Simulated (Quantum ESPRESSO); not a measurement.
# Simulated XPS, UPS and emission spectra of TiCo, part 14 of 15

Aim: the valence spectrum of TiCo from He I to hard X-rays, and which orbitals make each feature.

Quantum ESPRESSO 7.5; DFT, PBEsol, plane waves, ultrasoft GBRV pseudopotentials, scalar-relativistic (the session's first sound run).

So far. Step 13 (Antiparallel moments: bands): Of the bands kept, 5 cross the Fermi level on this path, both spins counted. Step 14 (Other settings: self-consistent run: ecutwfc = 50): Against step 2 (now cutoff 680.3 eV and other density grid), the free energy moves by +3.6 meV an atom, the absolute moment goes from 0.99 to 0.00 μB and the pressure goes from -7.97 to -9.83 GPa.

### 15. Other settings: levels for the DOS: ecutwfc = 50

Level of this step: DFT, PBEsol, plane waves, ultrasoft GBRV pseudopotentials, scalar-relativistic; changed: ecutwfc = 50 (Quantum ESPRESSO).

The levels for the density of states are solved on the fixed potential, without another SCF cycle.

nscf.in

```
&control
  calculation = 'nscf'
  prefix = 'pes'
  outdir = './tmp'
  pseudo_dir = './pp'
  verbosity = 'high'
/
&system
  ibrav = 0
  nat = 2
  ntyp = 2
  ecutwfc = 50.0
  ecutrho = 250.0
  occupations = 'smearing'
  nbnd = 24
  smearing = 'fd'
  degauss = 0.00367
  nspin = 2
  starting_magnetization(1) = 0.118
  starting_magnetization(2) = 0.083
/
&electrons
  conv_thr = 1.2e-08
  mixing_beta = 0.3
  electron_maxstep = 120
  diago_full_acc = .true.
/
ATOMIC_SPECIES
Co 58.9332 co_pbesol_v1.2.uspp.F.UPF
Ti 47.8670 ti_pbesol_v1.4.uspp.F.UPF
CELL_PARAMETERS angstrom
 2.986110990 0.000000000 0.000000000
 0.000000000 2.986110990 0.000000000
 0.000000000 0.000000000 2.986110990
ATOMIC_POSITIONS crystal
Co 0.500000000 0.500000000 0.500000000
Ti 0.000000000 0.000000000 0.000000000
K_POINTS automatic
20 20 20 0 0 0
```

Run with:

```
$ OMP_NUM_THREADS=1 mpirun -n 4 pw.x -nk 4 -in nscf.in > nscf.out
```

Output:

```text
[banner, memory and clock lines left out]
Program PWSCF v.7.5 starts

          URL

     Atomic positions and unit cell read from directory:
     ./tmp/pes.save/

     Message from routine setup:
     using ibrav=0 with symmetry is DISCOURAGED, use correct ibrav instead

     G-vector sticks info

     bravais-lattice index     =            0
     lattice parameter (alat)  =       5.6429  a.u.
     unit-cell volume          =     179.6861 (a.u.)^3
     number of atoms/cell      =            2
     number of atomic types    =            2
     number of electrons       =        29.00
     number of Kohn-Sham states=           24
     kinetic-energy cutoff     =      50.0000  Ry
     charge density cutoff     =     250.0000  Ry
     Exchange-correlation= SLA  PW   PSX  PSC
                           (   1   4  10   8   0   0   0)

     celldm(1)=   5.642932  celldm(2)=   0.000000  celldm(3)=   0.000000
     celldm(4)=   0.000000  celldm(5)=   0.000000  celldm(6)=   0.000000

     crystal axes: (cart. coord. in units of alat)
               a(1) = (   1.000000   0.000000   0.000000 )
               a(2) = (   0.000000   1.000000   0.000000 )
               a(3) = (   0.000000   0.000000   1.000000 )

     reciprocal axes: (cart. coord. in units 2 pi/alat)
               b(1) = (  1.000000  0.000000  0.000000 )
               b(2) = (  0.000000  1.000000  0.000000 )
               b(3) = (  0.000000  0.000000  1.000000 )

     PseudoPot. # 1 for Co read from file:
     ./pp/co_pbesol_v1.2.uspp.F.UPF
     Pseudo is Ultrasoft + core correction, Zval = 17.0
     Generated by new atomic code, or converted to UPF format
     Using radial grid of  863 points,  6 beta functions with:
                l(1) =   0
                l(2) =   0
                l(3) =   1
                l(4) =   1
                l(5) =   2
                l(6) =   2
     Q(r) pseudized with  8 coefficients,  rinner =    1.200   1.200   1.200
                                                       1.200   1.200

     PseudoPot. # 2 for Ti read from file:
     ./pp/ti_pbesol_v1.4.uspp.F.UPF
     Pseudo is Ultrasoft + core correction, Zval = 12.0
     Generated by new atomic code, or converted to UPF format
     Using radial grid of  851 points,  6 beta functions with:
                l(1) =   0
                l(2) =   0
                l(3) =   1
                l(4) =   1
                l(5) =   2
                l(6) =   2
     Q(r) pseudized with  6 coefficients,  rinner =    1.000   1.000   1.000
                                                       1.000   1.000

     atomic species   valence    mass     pseudopotential
     Co               17.00    58.93320     Co( 1.00)
     Ti               12.00    47.86700     Ti( 1.00)

     Starting magnetic structure
     atomic species   magnetization
     Co              0.118
     Ti              0.083

     48 Sym. Ops., with inversion, found

                                    s                        frac. trans.

      isym =  1     identity

 cryst.   s( 1) = (     1          0          0      )
                  (     0          1          0      )
                  (     0          0          1      )

 cart.    s( 1) = (  1.0000000  0.0000000  0.0000000 )
                  (  0.0000000  1.0000000  0.0000000 )
                  (  0.0000000  0.0000000  1.0000000 )

      isym =  2     180 deg rotation - cart. axis [0,0,1]

 cryst.   s( 2) = (    -1          0          0      )
                  (     0         -1          0      )
                  (     0          0          1      )

 cart.    s( 2) = ( -1.0000000  0.0000000  0.0000000 )
                  (  0.0000000 -1.0000000  0.0000000 )
                  (  0.0000000  0.0000000  1.0000000 )

      isym =  3     180 deg rotation - cart. axis [0,1,0]

 cryst.   s( 3) = (    -1          0          0      )
                  (     0          1          0      )
                  (     0          0         -1      )

 cart.    s( 3) = ( -1.0000000  0.0000000  0.0000000 )
                  (  0.0000000  1.0000000  0.0000000 )
                  (  0.0000000  0.0000000 -1.0000000 )

      isym =  4     180 deg rotation - cart. axis [1,0,0]

 cryst.   s( 4) = (     1          0          0      )
                  (     0         -1          0      )
                  (     0          0         -1      )

 cart.    s( 4) = (  1.0000000  0.0000000  0.0000000 )
                  (  0.0000000 -1.0000000  0.0000000 )
                  (  0.0000000  0.0000000 -1.0000000 )

      isym =  5     180 deg rotation - cart. axis [1,1,0]

 cryst.   s( 5) = (     0          1          0      )
[...]
cart.    s( 5) = (  0.0000000  1.0000000  0.0000000 )
[...]
isym =  6     180 deg rotation - cart. axis [1,-1,0]

 cryst.   s( 6) = (     0         -1          0      )
[...]
cart.    s( 6) = (  0.0000000 -1.0000000  0.0000000 )
[...]
isym =  7      90 deg rotation - cart. axis [0,0,-1]

 cryst.   s( 7) = (     0         -1          0      )
[...]
cart.    s( 7) = (  0.0000000  1.0000000  0.0000000 )
[...]
isym =  8      90 deg rotation - cart. axis [0,0,1]

 cryst.   s( 8) = (     0          1          0      )
[...]
cart.    s( 8) = (  0.0000000 -1.0000000  0.0000000 )
[...]
isym =  9     180 deg rotation - cart. axis [1,0,1]

 cryst.   s( 9) = (     0          0          1      )
[...]
cart.    s( 9) = (  0.0000000  0.0000000  1.0000000 )
[...]
isym = 10     180 deg rotation - cart. axis [-1,0,1]

 cryst.   s(10) = (     0          0         -1      )
[...]
cart.    s(10) = (  0.0000000  0.0000000 -1.0000000 )
[...]
isym = 11      90 deg rotation - cart. axis [0,1,0]

 cryst.   s(11) = (     0          0         -1      )
[...]
cart.    s(11) = (  0.0000000  0.0000000  1.0000000 )
[...]
isym = 12      90 deg rotation - cart. axis [0,-1,0]

 cryst.   s(12) = (     0          0          1      )
[...]
cart.    s(12) = (  0.0000000  0.0000000 -1.0000000 )
[...]
isym = 13     180 deg rotation - cart. axis [0,1,1]

 cryst.   s(13) = (    -1          0          0      )
[...]
cart.    s(13) = ( -1.0000000  0.0000000  0.0000000 )
[...]
isym = 14     180 deg rotation - cart. axis [0,1,-1]

 cryst.   s(14) = (    -1          0          0      )
[...]
cart.    s(14) = ( -1.0000000  0.0000000  0.0000000 )
[...]
Dynamical RAM for          <psi|beta>:       0.01 MB

     Dynamical RAM for                 psi:       0.79 MB

     Dynamical RAM for                hpsi:       0.79 MB

     Dynamical RAM for                spsi:       0.79 MB

     Dynamical RAM for      wfcinit/wfcrot:       0.80 MB

     Dynamical RAM for           addusdens:       8.87 MB

     Check: negative core charge=   -0.000026
     Generating pointlists ...
     new r_m :   0.3572 (alat units)  2.0159 (a.u.) for type    1
     new r_m :   0.3572 (alat units)  2.0159 (a.u.) for type    2

     The potential is recalculated from file :
     ./tmp/pes.save/charge-density

     negative rho (up, down):  5.767E-04 5.768E-04
     Starting wfcs are   23 randomized atomic wfcs +    1 random wfcs

     Band Structure Calculation
     Davidson diagonalization with overlap

     Computing kpt #:     1  of   143 on this pool

     Computing kpt #:     2  of   143 on this pool

     Computing kpt #:     3  of   143 on this pool

     Computing kpt #:     4  of   143 on this pool

     Computing kpt #:     5  of   143 on this pool

     Computing kpt #:     6  of   143 on this pool

     Computing kpt #:     7  of   143 on this pool

     Computing kpt #:     8  of   143 on this pool

     Computing kpt #:     9  of   143 on this pool

     Computing kpt #:    10  of   143 on this pool

     Computing kpt #:    11  of   143 on this pool

     Computing kpt #:    12  of   143 on this pool

     Computing kpt #:    13  of   143 on this pool

     Computing kpt #:    14  of   143 on this pool

     Computing kpt #:    15  of   143 on this pool

     Computing kpt #:    16  of   143 on this pool

[...]
Computing kpt #:   136  of   143 on this pool

     Computing kpt #:   137  of   143 on this pool

     Computing kpt #:   138  of   143 on this pool

     Computing kpt #:   139  of   143 on this pool

     Computing kpt #:   140  of   143 on this pool

     Computing kpt #:   141  of   143 on this pool

     Computing kpt #:   142  of   143 on this pool

     Computing kpt #:   143  of   143 on this pool

     ethr =  4.14E-11,  avg # of iterations = 19.0

     End of band structure calculation

 ------ SPIN UP ------------

          k = 0.0000 0.0000 0.0000 (  1045 PWs)   bands (ev):

   -78.3151 -41.7380 -41.7380 -41.7380 -40.5338 -16.7379 -16.7379 -16.7379
     8.6803  12.6271  12.6271  14.9481  14.9481  14.9481  17.1812  17.1812
    19.1359  19.1359  19.1359  25.2781  25.2781  25.2781  31.8423  31.8423

     occupation numbers
     1.0000   1.0000   1.0000   1.0000   1.0000   1.0000   1.0000   1.0000
     1.0000   1.0000   1.0000   1.0000   1.0000   1.0000   0.0000   0.0000
     0.0000   0.0000   0.0000   0.0000   0.0000   0.0000   0.0000   0.0000

          k = 0.0000 0.0000 0.0500 (  1041 PWs)   bands (ev):

   -78.3151 -41.7390 -41.7380 -41.7380 -40.5325 -16.7455 -16.7373 -16.7373
     8.7301  12.6496  12.6502  14.9445  14.9445  14.9573  17.1553  17.1914
    19.0638  19.0638  19.1245  25.0277  25.3993  25.3993  31.8177  32.0088

     occupation numbers
     1.0000   1.0000   1.0000   1.0000   1.0000   1.0000   1.0000   1.0000
     1.0000   1.0000   1.0000   1.0000   1.0000   1.0000   0.0000   0.0000
     0.0000   0.0000   0.0000   0.0000   0.0000   0.0000   0.0000   0.0000

          k = 0.0000 0.0000 0.1000 (  1061 PWs)   bands (ev):

   -78.3150 -41.7420 -41.7378 -41.7378 -40.5289 -16.7677 -16.7358 -16.7358
     8.8785  12.7160  12.7164  14.9343  14.9343  14.9840  17.0784  17.2188
    18.8657  18.8657  19.0913  24.3832  25.7448  25.7448  31.7444  32.3676

     occupation numbers
     1.0000   1.0000   1.0000   1.0000   1.0000   1.0000   1.0000   1.0000
[...]
k = 0.0000 0.0000 0.1500 (  1065 PWs)   bands (ev):

[...]
occupation numbers
[...]
k = 0.0000 0.0000 0.2000 (  1077 PWs)   bands (ev):

[...]
occupation numbers
[...]
k = 0.0000 0.0000 0.2500 (  1077 PWs)   bands (ev):

[...]
occupation numbers
[...]
k = 0.0000 0.0000 0.3000 (  1077 PWs)   bands (ev):

[...]
occupation numbers
[...]
k = 0.0000 0.0000 0.3500 (  1081 PWs)   bands (ev):

[...]
occupation numbers
[...]
k = 0.0000 0.0000 0.4000 (  1072 PWs)   bands (ev):

[...]
occupation numbers
[...]
k = 0.0000 0.0000 0.4500 (  1084 PWs)   bands (ev):

[...]
occupation numbers
[...]
k = 0.0000 0.0000-0.5000 (  1108 PWs)   bands (ev):

[...]
occupation numbers
[...]
k = 0.0000 0.0500 0.0500 (  1053 PWs)   bands (ev):

[...]
occupation numbers
[...]
k = 0.0000 0.0500 0.1000 (  1060 PWs)   bands (ev):

[...]
occupation numbers
[...]
k = 0.0000 0.0500 0.1500 (  1072 PWs)   bands (ev):

[...]
occupation numbers
[...]
k = 0.0000 0.0500 0.2000 (  1072 PWs)   bands (ev):

[...]
occupation numbers
[...]
k = 0.0000 0.0500 0.2500 (  1077 PWs)   bands (ev):

[...]
occupation numbers
[...]
k = 0.0000 0.0500 0.3000 (  1075 PWs)   bands (ev):

[...]
k = 0.0000 0.0500-0.5000 (  1076 PWs)   bands (ev):

[...]
0.0000   0.0000   0.0000   0.000
[... cut ...]

[...]
k = 0.0500 0.2500-0.5000 (  1080 PWs)   bands (ev):

[...]
k = 0.0500 0.3000-0.5000 (  1076 PWs)   bands (ev):

[...]
k = 0.0500 0.3500-0.5000 (  1076 PWs)   bands (ev):

[...]
k = 0.0500 0.4000-0.5000 (  1074 PWs)   bands (ev):

[...]
k = 0.0500 0.4500-0.5000 (  1066 PWs)   bands (ev):

[...]
k = 0.0500-0.5000-0.5000 (  1072 PWs)   bands (ev):

[...]
k = 0.1000 0.1000-0.5000 (  1080 PWs)   bands (ev):

[...]
k = 0.1000 0.1500 0.1500 (  1076 PWs)   bands (ev):

[...]
k = 0.1000 0.1500 0.2000 (  1075 PWs)   bands (ev):

[...]
occupation numbers
[...]
k = 0.1000 0.1500 0.2500 (  1073 PWs)   bands (ev):

[...]
occupation numbers
[...]
k = 0.1000 0.1500 0.3000 (  1072 PWs)   bands (ev):

[...]
occupation numbers
[...]
k = 0.1000 0.1500 0.3500 (  1070 PWs)   bands (ev):

[...]
occupation numbers
[...]
k = 0.1000 0.1500 0.4000 (  1075 PWs)   bands (ev):

[...]
occupation numbers
[...]
k = 0.1000 0.1500 0.4500 (  1077 PWs)   bands (ev):

[...]
occupation numbers
[...]
k = 0.1000 0.1500-0.5000 (  1082 PWs)   bands (ev):

[...]
12.4416  12.8743  14.0071  14.4284  14.8245  14.8567  16.2980  16.4128
    17.0527  18.2079  18.7251  20.2726  28.4490  29.7525  29.9634  31.3052

     occupation numbers
     1.0000   1.0000   1.0000   1.0000   1.0000   1.0000   1.0000   1.0000
     1.0000   1.0000   1.0000   1.0000   1.0000   1.0000   0.8637   0.3889
     0.0000   0.0000   0.0000   0.0000   0.0000   0.0000   0.0000   0.0000

          k = 0.1000 0.2000 0.2000 (  1074 PWs)   bands (ev):

   -78.3125 -41.7513 -41.7440 -41.7378 -40.5005 -16.8373 -16.8252 -16.7500
    10.3193  13.2417  13.3889  14.5828  14.6649  15.0602  16.9914  17.2119
    17.5412  17.9713  18.7511  23.4832  24.8991  26.9224  32.5838  34.1401

     occupation numbers
     1.0000   1.0000   1.0000   1.0000
```

Wall time 20 s (4 MPI ranks of Arm Neoverse V1, shared host).

(Continued in part 15 of 15.)

[Logs are printed without paths, hosts, clocks, repeated set-up lines and the standing remarks that a program may print on its own settings, such as how far it seeks lower states.]

[Hosts, paths, dates, database ids (printed as entryN), source tags and the programs' standing remarks are cut or masked in the printed files.]

[Maps of the electrostatic potential energy from the unnamed code leave out the sawtooth potential of an applied field or a dipole correction, so their vacuum need not be flat; work functions include it.]

[Peak lists hold at most the 14 tallest peaks of each spectrum; further lines can be left out.]
